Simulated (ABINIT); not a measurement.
# Cs2SnI6 (Fm-3m): Bethe-Salpeter spectra with ABINIT

Wanted: excitons and ε₂ of Cs2SnI6 (Fm-3m), with cost.

Method: PBE and many-body steps on it, plane waves, in ABINIT 10.8.3.

**1. Starting point**

It takes space group Fm-3m (No. 225, cubic). The conventional cell has a = 11.628 Å, b = 11.628 Å, c = 11.628 Å, α = 90.00°, β = 90.00°, γ = 90.00°. Nearest to Cs lie 12 I at 4.11 Å. Nearest to Sn lie 6 I at 2.85 Å. Nearest to I lie 1 Sn at 2.85 Å and 4 Cs at 4.11 Å. Farther neighbours and most contacts between anions are not listed.

Structure file:

```cif
data_structure
_symmetry_space_group_name_H-M 'Fm-3m'
_symmetry_Int_Tables_number 225
_cell_length_a 11.6276
_cell_length_b 11.6276
_cell_length_c 11.6276
_cell_angle_alpha 90.000
_cell_angle_beta 90.000
_cell_angle_gamma 90.000
_cell_volume 1572.06
loop_
_atom_site_label
_atom_site_type_symbol
_atom_site_symmetry_multiplicity
_atom_site_Wyckoff_symbol
_atom_site_fract_x
_atom_site_fract_y
_atom_site_fract_z
_atom_site_occupancy
Cs1 Cs 8 c 0.25000 0.75000 0.75000 1
Sn1 Sn 4 a 0.00000 0.00000 0.00000 1
I1 I 24 e 0.24536 0.00000 0.00000 1
```

The cell and positions come from the Crystallography Open Database and are kept as given unless a step says otherwise. Spin-orbit coupling is left out unless a step names it.

**2. Empty states on the mesh, 2×2×2 mesh, 276 bands**

This step: ABINIT 10.8.3; DFT, PBE, plane waves, norm-conserving pseudopotentials.

The sums over transitions need many empty states on a uniform mesh; this step solves for them.

run.abi

```
acell 3*1.0 Angstrom
rprim 
  -0.000000000000 5.813800000000 5.813800000000
  5.813800000000 -0.000000000000 5.813800000000
  5.813800000000 5.813800000000 -0.000000000000
ntypat 3
znucl 55 50 53
natom 9
typat 1 1 2 3 3 3 3 3 3
xred 
  0.250000000000 0.250000000000 0.250000000000
  0.750000000000 0.750000000000 0.750000000000
  0.000000000000 0.000000000000 0.000000000000
  0.754640000000 0.245360000000 0.245360000000
  0.245360000000 0.754640000000 0.245360000000
  0.245360000000 0.754640000000 0.754640000000
  0.754640000000 0.245360000000 0.754640000000
  0.245360000000 0.245360000000 0.754640000000
  0.754640000000 0.754640000000 0.245360000000
pp_dirpath "pseudos"
pseudos "Cs.upf, Sn.upf, I.upf"
ecut 38
ngkpt 2 2 2
nshiftk 1
shiftk 0 0 0
kptopt 1
chksymbreak 0
iscf -2
irdden 1
istwfk *1
nband 276
nbdbuf 24
tolwfr 1e-09
nstep 60
prtvol 0
indata_prefix "in"
outdata_prefix "out"
tmpdata_prefix "tmp"
```

Run with:

```
$ OMP_NUM_THREADS=1 mpirun -n 3 abinit run.abi > log
```

Numbers of over 12 decimals in the logs are rounded to 6 here.

The log of the run:

```text
.Version 10.8.3 of ABINIT. v10.8.2 released Aug 2026.

 Symmetries : space group Fm -3 m (#225); Bravais cF (face-center cubic)
[... echo of the input left out ...]
== DATASET  1 ==================================================================
-   mpi_nproc: 3, omp_nthreads: 1 (-1 if OMP is not activated)

--- !DatasetInfo
iteration_state: {dtset: 1, }
dimensions: {natom: 9, nkpt: 3, mband: 276, nsppol: 1, nspinor: 1, nspden: 1, mpw: 29698, }
cutoff_energies: {ecut:  38.0, pawecutdg:  -1.0, }
[...]
1.11445    1.12317    1.13451    1.13451    1.13451    1.14350    1.14350    1.14350
   1.14721    1.14721    1.14721    1.18117    1.18498    1.18504    1.18956    1.18966
   1.19204    1.19736    1.19792    1.19913
 prteigrs : prtvol=0 or 1, do not print more k-points.

== END DATASET(S) ==============================================================
================================================================================

 -outvars: echo values of variables after computation  --------
            nband         276
             nkpt           3
          spgroup         225
 [... the other variables as echoed above ...]

 Calculation completed.
```

It took 11 min on 3 MPI ranks of Arm Neoverse V2, shared host; peak memory 0.93 GiB; 33 min of CPU time.

Numbers from this step:

```yaml
gap: 0.1687 eV
k_of_the_valence_top: 0, 0, 0
k_of_the_conduction_bottom: 0, 0, 0
least_direct_gap: 0.1687 eV
k_points_computed: 3
lowest_point_of_the_top_converged_band_above_the_valence_top: 25.94 eV
```

On this mesh the gap is 0.169 eV.

The density comes from a self-consistent run that is not shown.

**3. Screening, 2×2×2 mesh, 252 bands, screening to 81.6 eV**

The RPA dielectric matrix is built and inverted for each q.

This step: RPA screening on PBE, plane waves, norm-conserving pseudopotentials.

Edit run.abi of step 2 so:

```diff
@@ -27,10 +27,11 @@
 chksymbreak 0
-iscf -2
-irdden 1
 istwfk *1
-nband 276
-nbdbuf 24
-tolwfr 1e-09
-nstep 60
-prtvol 0
+occopt 1
+irdwfk 1
+optdriver 3
+nband 252
+ecuteps 3
+inclvkb 2
+awtr 1
+symchi 1
 indata_prefix "in"
```

Run with:

```
$ OMP_NUM_THREADS=1 mpirun -n 4 abinit run.abi > log
```

The log of the run:

```text
.Version 10.8.3 of ABINIT. v10.8.2 released Aug 2026.

 Symmetries : space group Fm -3 m (#225); Bravais cF (face-center cubic)
[... echo of the input left out ...]
== DATASET  1 ==================================================================
-   mpi_nproc: 4, omp_nthreads: 1 (-1 if OMP is not activated)

--- !DatasetInfo
iteration_state: {dtset: 1, }
dimensions: {natom: 9, nkpt: 3, mband: 252, nsppol: 1, nspinor: 1, nspden: 1, mpw: 29698, }
cutoff_energies: {ecut:  38.0, pawecutdg:  -1.0, }
[...]
--------------------------------------------------------------------------------
[... chi0 elements left out ...]
 For q-point:  0.000010 0.000020 0.000030
  dielectric constant =  10.9951
  dielectric constant without local fields =  13.0465

  Average fulfillment of the sum rule on Im[epsilon] for q-point    1 :     35.64  [%]
[... wings left out ...]
  q-point number  2        q = ( 0.500000, 0.000000, 0.000000) [r.l.u.]
--------------------------------------------------------------------------------
[... chi0 elements left out ...]
  Average fulfillment of the sum rule on Im[epsilon] for q-point    2 :     39.04  [%]

 [... 1 further q-points ...]
```

Elapsed: 12 min, on 4 MPI ranks; peak memory 8.9 GiB.

Numbers from this step:

```yaml
eps_infinity_with_local_fields_on_this_mesh_along_the_program_s_q_direction: 11.00
the_same_without_local_fields: 13.05
plasma_frequency: 25.82 eV
plane_waves_in_the_screening_matrix: 645
```

Local fields lower ε∞ by 16 %. On a Γ-centred mesh this coarse the value itself is usually too large, while a short band sum pulls it down.

**4. Self-energy, 2×2×2 mesh, 252 bands, screening to 81.6 eV**

The self-energy is evaluated for the states that the input lists, and the levels follow from it, in one-shot runs by the linearised quasiparticle equation.

This step: G0W0 on PBE, plane waves, norm-conserving pseudopotentials.

Edit run.abi of step 3 so:

```diff
@@ -30,8 +30,15 @@
 irdwfk 1
-optdriver 3
+optdriver 4
 nband 252
+gwcalctyp 0
+ecutsigx 38
+symsigma 1
+nkptgw 1
+kptgw 
+  0.0000000000 0.0000000000 0.0000000000
+bdgw 
+  93 99
 ecuteps 3
-inclvkb 2
-awtr 1
-symchi 1
+irdscr 1
+ppmodel 1
 indata_prefix "in"
```

The log of the run:

```text
.Version 10.8.3 of ABINIT. v10.8.2 released Aug 2026.

 Symmetries : space group Fm -3 m (#225); Bravais cF (face-center cubic)
[... echo of the input left out ...]
== DATASET  1 ==================================================================
-   mpi_nproc: 4, omp_nthreads: 1 (-1 if OMP is not activated)

--- !DatasetInfo
iteration_state: {dtset: 1, }
dimensions: {natom: 9, nkpt: 3, mband: 252, nsppol: 1, nspinor: 1, nspden: 1, mpw: 29698, }
cutoff_energies: {ecut:  38.0, pawecutdg:  -1.0, }
[...]
97   7.282 -10.998  -6.796  -2.810   0.814  -0.229  -9.865   1.133   8.415
       98   7.282 -10.998  -6.796  -2.810   0.814  -0.229  -9.865   1.133   8.415
       99   7.282 -10.998  -6.796  -2.810   0.814  -0.229  -9.865   1.133   8.415

== END DATASET(S) ==============================================================
================================================================================

 -outvars: echo values of variables after computation  --------
           etotal      0.0000000000E+00
            nband         252
             nkpt           3
          spgroup         225
 [... the other variables as echoed above ...]

 Calculation completed.
```

Wall time 36 s (4 MPI ranks); peak memory 6.1 GiB; 2.4 min of CPU time.

This step gave:

```
G0W0 gap on the points computed              : 1.336 eV
starting gap on the mesh                     : 0.1687 eV
k of the valence top                         : 0, 0, 0
k of the conduction bottom                   : 0, 0, 0
least direct G0W0 gap on the computed points : 1.336 eV
```

The gap on the mesh goes from 0.17 eV to 1.34 eV, a correction of +1.17 eV.

The gap opens by 1.167 eV; the next steps shift the empty bands rigidly by 1.167 eV.

**5. Excitons**

Optical absorption needs the electron-hole interaction, solved here in a basis of vertical transitions on the mesh.

This step: Bethe-Salpeter equation on PBE with a scissors shift, plane waves, norm-conserving pseudopotentials.

Edit run.abi of step 4 so:

```diff
@@ -30,15 +30,17 @@
 irdwfk 1
-optdriver 4
-nband 252
-gwcalctyp 0
-ecutsigx 38
-symsigma 1
-nkptgw 1
-kptgw 
-  0.0000000000 0.0000000000 0.0000000000
-bdgw 
-  93 99
+optdriver 99
+bs_calctype 1
+mbpt_sciss 1.167 eV
+bs_loband 79
+nband 106
+bs_exchange_term 1
+bs_coulomb_term 11
+bs_coupling 0
+bs_algorithm 1
+bs_freq_mesh 0 7 0.05 eV
+zcut 0.15 eV
 ecuteps 3
+ecutwfn 19
+inclvkb 2
 irdscr 1
-ppmodel 1
 indata_prefix "in"
```

The log of the run:

```text
.Version 10.8.3 of ABINIT. v10.8.2 released Aug 2026.

 Symmetries : space group Fm -3 m (#225); Bravais cF (face-center cubic)
[... echo of the input left out ...]
== DATASET  1 ==================================================================
-   mpi_nproc: 4, omp_nthreads: 1 (-1 if OMP is not activated)

--- !DatasetInfo
iteration_state: {dtset: 1, }
dimensions: {natom: 9, nkpt: 3, mband: 106, nsppol: 1, nspinor: 1, nspden: 1, mpw: 10489, }
cutoff_energies: {ecut:  19.0, pawecutdg:  -1.0, }
electrons: {nelect:   1.90000000E+02, charge:   0.00000000E+00, occopt:   1.00000000E+00, tsmear:   1.00000000E-02, }

 Exciton: Calculation of dielectric properties by solving the Bethe-Salpeter equation
 in frequency domain and reciprocal space on a transitions basis set.
 Based on a program developed by L. Reining, V. Olevano, F. Sottile,
 S. Albrecht, and G. Onida. Incorporated in ABINIT by M. Giantomassi.

.Using double precision arithmetic ; gwpc =  8

[... cell and pseudopotentials left out ...]
--------------------------------------------------------------------------------

 ==== K-mesh for the wavefunctions ====
 Number of points in the irreducible wedge :     3
[... list of points left out ...]
 Together with 48 symmetry operations and time-reversal symmetry
 yields     8 points in the full Brillouin Zone.

 ==== Q-mesh for the screening function ====
 Number of points in the irreducible wedge :     3
[... list of points left out ...]
 Together with 48 symmetry operations and time-reversal symmetry
 yields     8 points in the full Brillouin Zone.

 vcoul_init : cutoff-mode = AUXILIARY_FUNCTION
 q-points for optical limit:   1
     1)      0.000010    0.000020    0.000030
 setmesh: FFT mesh size selected  =    45x   45x   45
          total number of points  =        91125

 ==== Fundamental parameters for the solution of the Bethe-Salpeter equation: ====
 Algorithm: Direct diagonalization.
 Dimension of the v, W matrices,  npweps  = 645
 Cutoff for the wavefunctions,    npwwfn  = 10489
 Number of k-points in the IBZ,   nkibz   = 3
 Highest empty band included,     nband   = 106
 === Spin UP ===
 Number of resonant transitions          1496
 Lowest occupied state                   79
 Highest occupied state                  95
 Lowest unoccupied state                 96
 Highest unoccupied state                106
 Minimum frequency [eV]           Emin    =   0.00
 Maximum frequency [eV]           Emax    =   7.00
 Frequency step [eV]              dE      =   0.05
 Lorentzian broadening [eV]       eta     =   0.15
 RPA L0 with KS energies and KS wavefunctions
 Scissors operator energy [eV] =          1.17
 Local fields effects (v term) included
 Excitonic effects (W term) included
 Full W_GG' included
 W is read from an external SCR file
 Resonant-only calculation (Hermitian case)

 Calculating epsilon_Macro(q-->0,w), along the following directions:
 q = (  2.019056  0.000000  0.000000) [r.l.u.]
 q = (  0.000000  2.019056  0.000000) [r.l.u.]
 q = (  0.000000  0.000000  2.019056) [r.l.u.]
 q = (  0.000000  1.748554  1.748554) [r.l.u.]
 q = (  1.748554  0.000000  1.748554) [r.l.u.]
 q = (  1.748554  1.748554  0.000000) [r.l.u.]
 Number of electrons calculated from density =  188.1345; Expected =  190.0000
 average of density, n =  0.070935
 r_s =    1.4986
 omega_plasma =   25.6913 [eV]

. Writing resonant excitonic Hamiltonian on file out_BSR; file size=   0.02 [Gb].
 Direct diagonalization of the resonant excitonic Hamiltonian, Matrix size= 1496
. Using LAPACK sequential version.
 Excitonic eigenvalues in eV up to n=   32
   1.08157   1.08252   1.08549   1.57163   1.57254   1.57411   1.79064   1.79335
   1.91855   1.91869   1.91948   2.16041   2.16174   2.21809   2.42156   2.42742
   2.45445   2.45871   2.46043   2.46050   2.46526   2.47122   2.48713   2.50870
   2.50924   2.51689   2.52113   2.54716   2.54872   2.55441   2.58251   2.58258

 First excitonic eigenvalue=    1.08 [eV]
 Last  excitonic eigenvalue=   12.68 [eV]

 GW  direct gap       1.34  0.00 [eV]
 EXC direct gap       1.08  0.00 [eV]
 EXC binding energy   0.25  0.00 [eV]

 Excitonic eigenvalues up to the GW energy gap [eV]
  1 (  1.08  0.00)
  2 (  1.08  0.00)
  3 (  1.09  0.00)

 Macroscopic dielectric function:
 omega [eV] <KS_RPA_nlf>  <GW_RPA_nlf>  <BSE>
   0.0000  11.6195   0.0000   6.3503   0.0000   6.9005   0.0000
   0.0500  11.6530   0.2547   6.3525   0.0137   6.9039   0.0213
   0.1000  11.7546   0.5255   6.3592   0.0275   6.9143   0.0428
   0.1500  11.9279   0.8307   6.3704   0.0415   6.9316   0.0648
   0.2000  12.1786   1.1942   6.3862   0.0558   6.9560   0.0876
   0.2500  12.5134   1.6497   6.4067   0.0707   6.9880   0.1114
   0.3000  12.9376   2.2475   6.4321   0.0861   7.0277   0.1365
   0.3500  13.4473   3.0665   6.4626   0.1023   7.0757   0.1633
   0.4000  14.0084   4.2306   6.4985   0.1195   7.1325   0.1923
   0.4500  14.5020   5.9265   6.5401   0.1377   7.1988   0.2238

 Writing KS-RPA macroscopic dielectric function without local fields to file: out_RPA_NLF_MDF
 Writing GW-RPA macroscopic dielectric function without local fields to file: out_GW_NLF_MDF
 Writing EXC Macroscopic dielectric function to file: out_EXC_MDF

== END DATASET(S) ==============================================================
================================================================================

 -outvars: echo values of variables after computation  --------
           etotal      0.0000000000E+00
            nband         106
             nkpt           3
          spgroup         225
 [... the other variables as echoed above ...]

 Calculation completed.
```

It took 5.8 min on 4 MPI ranks; peak memory 1.7 GiB.

Numbers from this step:

| Quantity | Value |
| --- | --- |
| direct gap of the transition levels | 1.336 eV |
| transitions in the window | 1496 |
| first strong exciton (over a fiftieth of the strongest listed) | 1.572 eV |
| lowest state | 1.082 eV |
| binding of the lowest state below the direct gap | 0.2544 eV |
| Coulomb term of one mesh cell | 0.2539 eV |

The binding is 1.0 times the screened Coulomb term of one mesh cell (0.25 eV), so it is not shown settled.

The lowest state lies at 1.082 eV, 0.254 eV under the direct gap.

Lines within 3 meV are set at the lowest of them, and the highest group, which the list may cut short, is left out. Lines of the exciton spectrum (strongest = 100):

```tsv
position (eV)	lines merged	oscillator strength, relative
1.082	3	0.1
1.572	3	100
1.791	2	0.3
1.919	3	0.0
2.160	2	0.0
2.218	1	0.0
2.422	1	0.3
```

The ε₂ has structure finer than the step of the table below, so its rows give means over 0.25 eV, whole bins alone (the curve runs from 0 to 6.95 eV). Peaks (eV: height): BSE 1.550: 17.0, 4.650: 6.50, 5.650: 6.43, 6.350: 8.62; no electron-hole interaction 1.800: 15.9, 2.750: 3.65, 5.150: 6.37, 5.850: 7.76, 6.400: 6.35; Kohn-Sham, no shift 0.650: 15.6, 1.600: 3.64, 4.000: 6.33, 4.650: 7.75, 5.950: 8.12.

Mean over the three Cartesian directions of q; broadening 0.15 eV; transition window only. Limits: finite bands, cutoff and mesh; no spin-orbit coupling; coarse k mesh; exciton not shown settled in the k mesh. The ε₂ by photon energy; means over each step:

```tsv
photon energy (eV)	BSE	no electron-hole interaction	Kohn-Sham, no shift
0.25	0.113	0.0714	1.84
0.50	0.263	0.159	8.96
0.75	0.527	0.292	10.2
1.00	1.16	0.541	2.67
1.25	3.47	1.15	1.44
1.50	12.9	3.53	2.64
1.75	8.25	12.3	2.21
2.00	2.22	6.85	1.03
2.25	1.29	2.05	1.06
2.50	1.33	1.65	0.766
2.75	0.675	3.12	0.818
3.00	0.570	1.60	0.788
3.25	0.831	1.11	1.37
3.50	1.65	0.956	2.67
3.75	1.47	0.843	4.96
4.00	1.07	0.796	5.86
4.25	1.49	0.903	3.46
4.50	3.93	1.86	5.11
4.75	5.19	3.13	6.59
5.00	3.33	5.79	4.38
5.25	2.47	5.13	6.04
5.50	4.98	3.44	6.09
5.75	5.87	6.36	6.23
6.00	4.09	5.55	7.15
6.25	7.19	4.85	3.84
6.50	7.76	6.21	4.52
6.75	6.48	5.97	5.00
```

**6. Triplet (no exchange term)**

Edit run.abi of step 5 so:

```diff
@@ -33,5 +33,5 @@
 mbpt_sciss 1.167 eV
-bs_loband 79
-nband 106
-bs_exchange_term 1
+bs_loband 80
+nband 97
+bs_exchange_term 0
 bs_coulomb_term 11
@@ -39,3 +39,3 @@
 bs_algorithm 1
-bs_freq_mesh 0 7 0.05 eV
+bs_freq_mesh 0 5 0.05 eV
 zcut 0.15 eV
```

The log of the run:

```text
.Version 10.8.3 of ABINIT. v10.8.2 released Aug 2026.

 Symmetries : space group Fm -3 m (#225); Bravais cF (face-center cubic)
[... echo of the input left out ...]
== DATASET  1 ==================================================================
-   mpi_nproc: 4, omp_nthreads: 1 (-1 if OMP is not activated)

--- !DatasetInfo
iteration_state: {dtset: 1, }
dimensions: {natom: 9, nkpt: 3, mband: 97, nsppol: 1, nspinor: 1, nspden: 1, mpw: 10489, }
cutoff_energies: {ecut:  19.0, pawecutdg:  -1.0, }
electrons: {nelect:   1.90000000E+02, charge:   0.00000000E+00, occopt:   1.00000000E+00, tsmear:   1.00000000E-02, }

 Exciton: Calculation of dielectric properties by solving the Bethe-Salpeter equation
 in frequency domain and reciprocal space on a transitions basis set.
 Based on a program developed by L. Reining, V. Olevano, F. Sottile,
 S. Albrecht, and G. Onida. Incorporated in ABINIT by M. Giantomassi.

.Using double precision arithmetic ; gwpc =  8

[... cell and pseudopotentials left out ...]
--------------------------------------------------------------------------------

 ==== K-mesh for the wavefunctions ====
 Number of points in the irreducible wedge :     3
[... list of points left out ...]
 Together with 48 symmetry operations and time-reversal symmetry
 yields     8 points in the full Brillouin Zone.

 ==== Q-mesh for the screening function ====
 Number of points in the irreducible wedge :     3
[... list of points left out ...]
 Together with 48 symmetry operations and time-reversal symmetry
 yields     8 points in the full Brillouin Zone.

 vcoul_init : cutoff-mode = AUXILIARY_FUNCTION
 q-points for optical limit:   1
     1)      0.000010    0.000020    0.000030
 setmesh: FFT mesh size selected  =    45x   45x   45
[...]
q = (  1.748554  1.748554  0.000000) [r.l.u.]
 Number of electrons calculated from density =  188.1345; Expected =  190.0000
 average of density, n =  0.070935
 r_s =    1.4986
 omega_plasma =   25.6913 [eV]

. Writing resonant excitonic Hamiltonian on file out_BSR; file size=   0.00 [Gb].
 Direct diagonalization of the resonant excitonic Hamiltonian, Matrix size= 256
. Using LAPACK sequential version.
 Excitonic eigenvalues in eV up to n=   32
   1.03998   1.04124   1.04457   1.48711   1.48941   1.49119   1.57509   1.58283
   1.86124   1.86196   1.86220   2.09317   2.09508   2.14367   2.28346   2.29572
   2.35711   2.37356   2.37546   2.45606   2.45770   2.45782   2.48188   2.50115
   2.50745   2.50770   2.50969   2.51120   2.52071   2.53121   2.58217   2.58243

 First excitonic eigenvalue=    1.04 [eV]
 Last  excitonic eigenvalue=    8.70 [eV]

 GW  direct gap       1.34  0.00 [eV]
 EXC direct gap       1.04  0.00 [eV]
 EXC binding energy   0.30  0.00 [eV]

 Excitonic eigenvalues up to the GW energy gap [eV]
  1 (  1.04  0.00)
  2 (  1.04  0.00)
  3 (  1.04  0.00)

 Macroscopic dielectric function:
 omega [eV] <KS_RPA_nlf>  <GW_RPA_nlf>  <BSE>
   0.0000   9.8922   0.0000   4.9146   0.0000   5.9523   0.0000
   0.0500   9.9256   0.2539   4.9168   0.0132   5.9566   0.0268
   0.1000  10.0268   0.5238   4.9232   0.0265   5.9695   0.0540
[...]
0.4000  12.2723   4.2240   5.0579   0.1158   6.2451   0.2464
   0.4500  12.7636   5.9189   5.0982   0.1336   6.3296   0.2883

 Writing KS-RPA macroscopic dielectric function without local fields to file: out_RPA_NLF_MDF
 Writing GW-RPA macroscopic dielectric function without local fields to file: out_GW_NLF_MDF
 Writing EXC Macroscopic dielectric function to file: out_EXC_MDF

== END DATASET(S) ==============================================================
================================================================================

 -outvars: echo values of variables after computation  --------
           etotal      0.0000000000E+00
            nband          97
             nkpt           3
          spgroup         225
 [... the other variables as echoed above ...]

 Calculation completed.
```

Wall time 45 s (4 MPI ranks); peak memory 1.7 GiB.

The lowest triplet lies at 1.040 eV; without spin-orbit coupling triplets are dark, so no spectrum is read.

[end of part 1 of 2]

[Paths, hosts, dates, memory and timing lines, banners, echoed tables and standing remarks are left out of the program output.]

[Logs are printed without paths, hosts, clocks, repeated set-up lines and the standing remarks that a program may print on its own settings, such as how far it seeks lower states.]

[Runs of the session that timed out or met a known fault of the program may be left out.]

[Hosts, paths, dates, database ids (printed as entryN), source tags and the programs' standing remarks are cut or masked in the printed files.]

[G0W0 gaps are taken among the corrected bands and points alone; a level outside them can change the order at an edge.]

[Where the unnamed code stands beside ABINIT at settings called matched, ABINIT's density can come from a denser mesh and the files from another edition; pairs whose starting gaps differed by over 0.03 eV were left out, so agreement reads better than it is.]
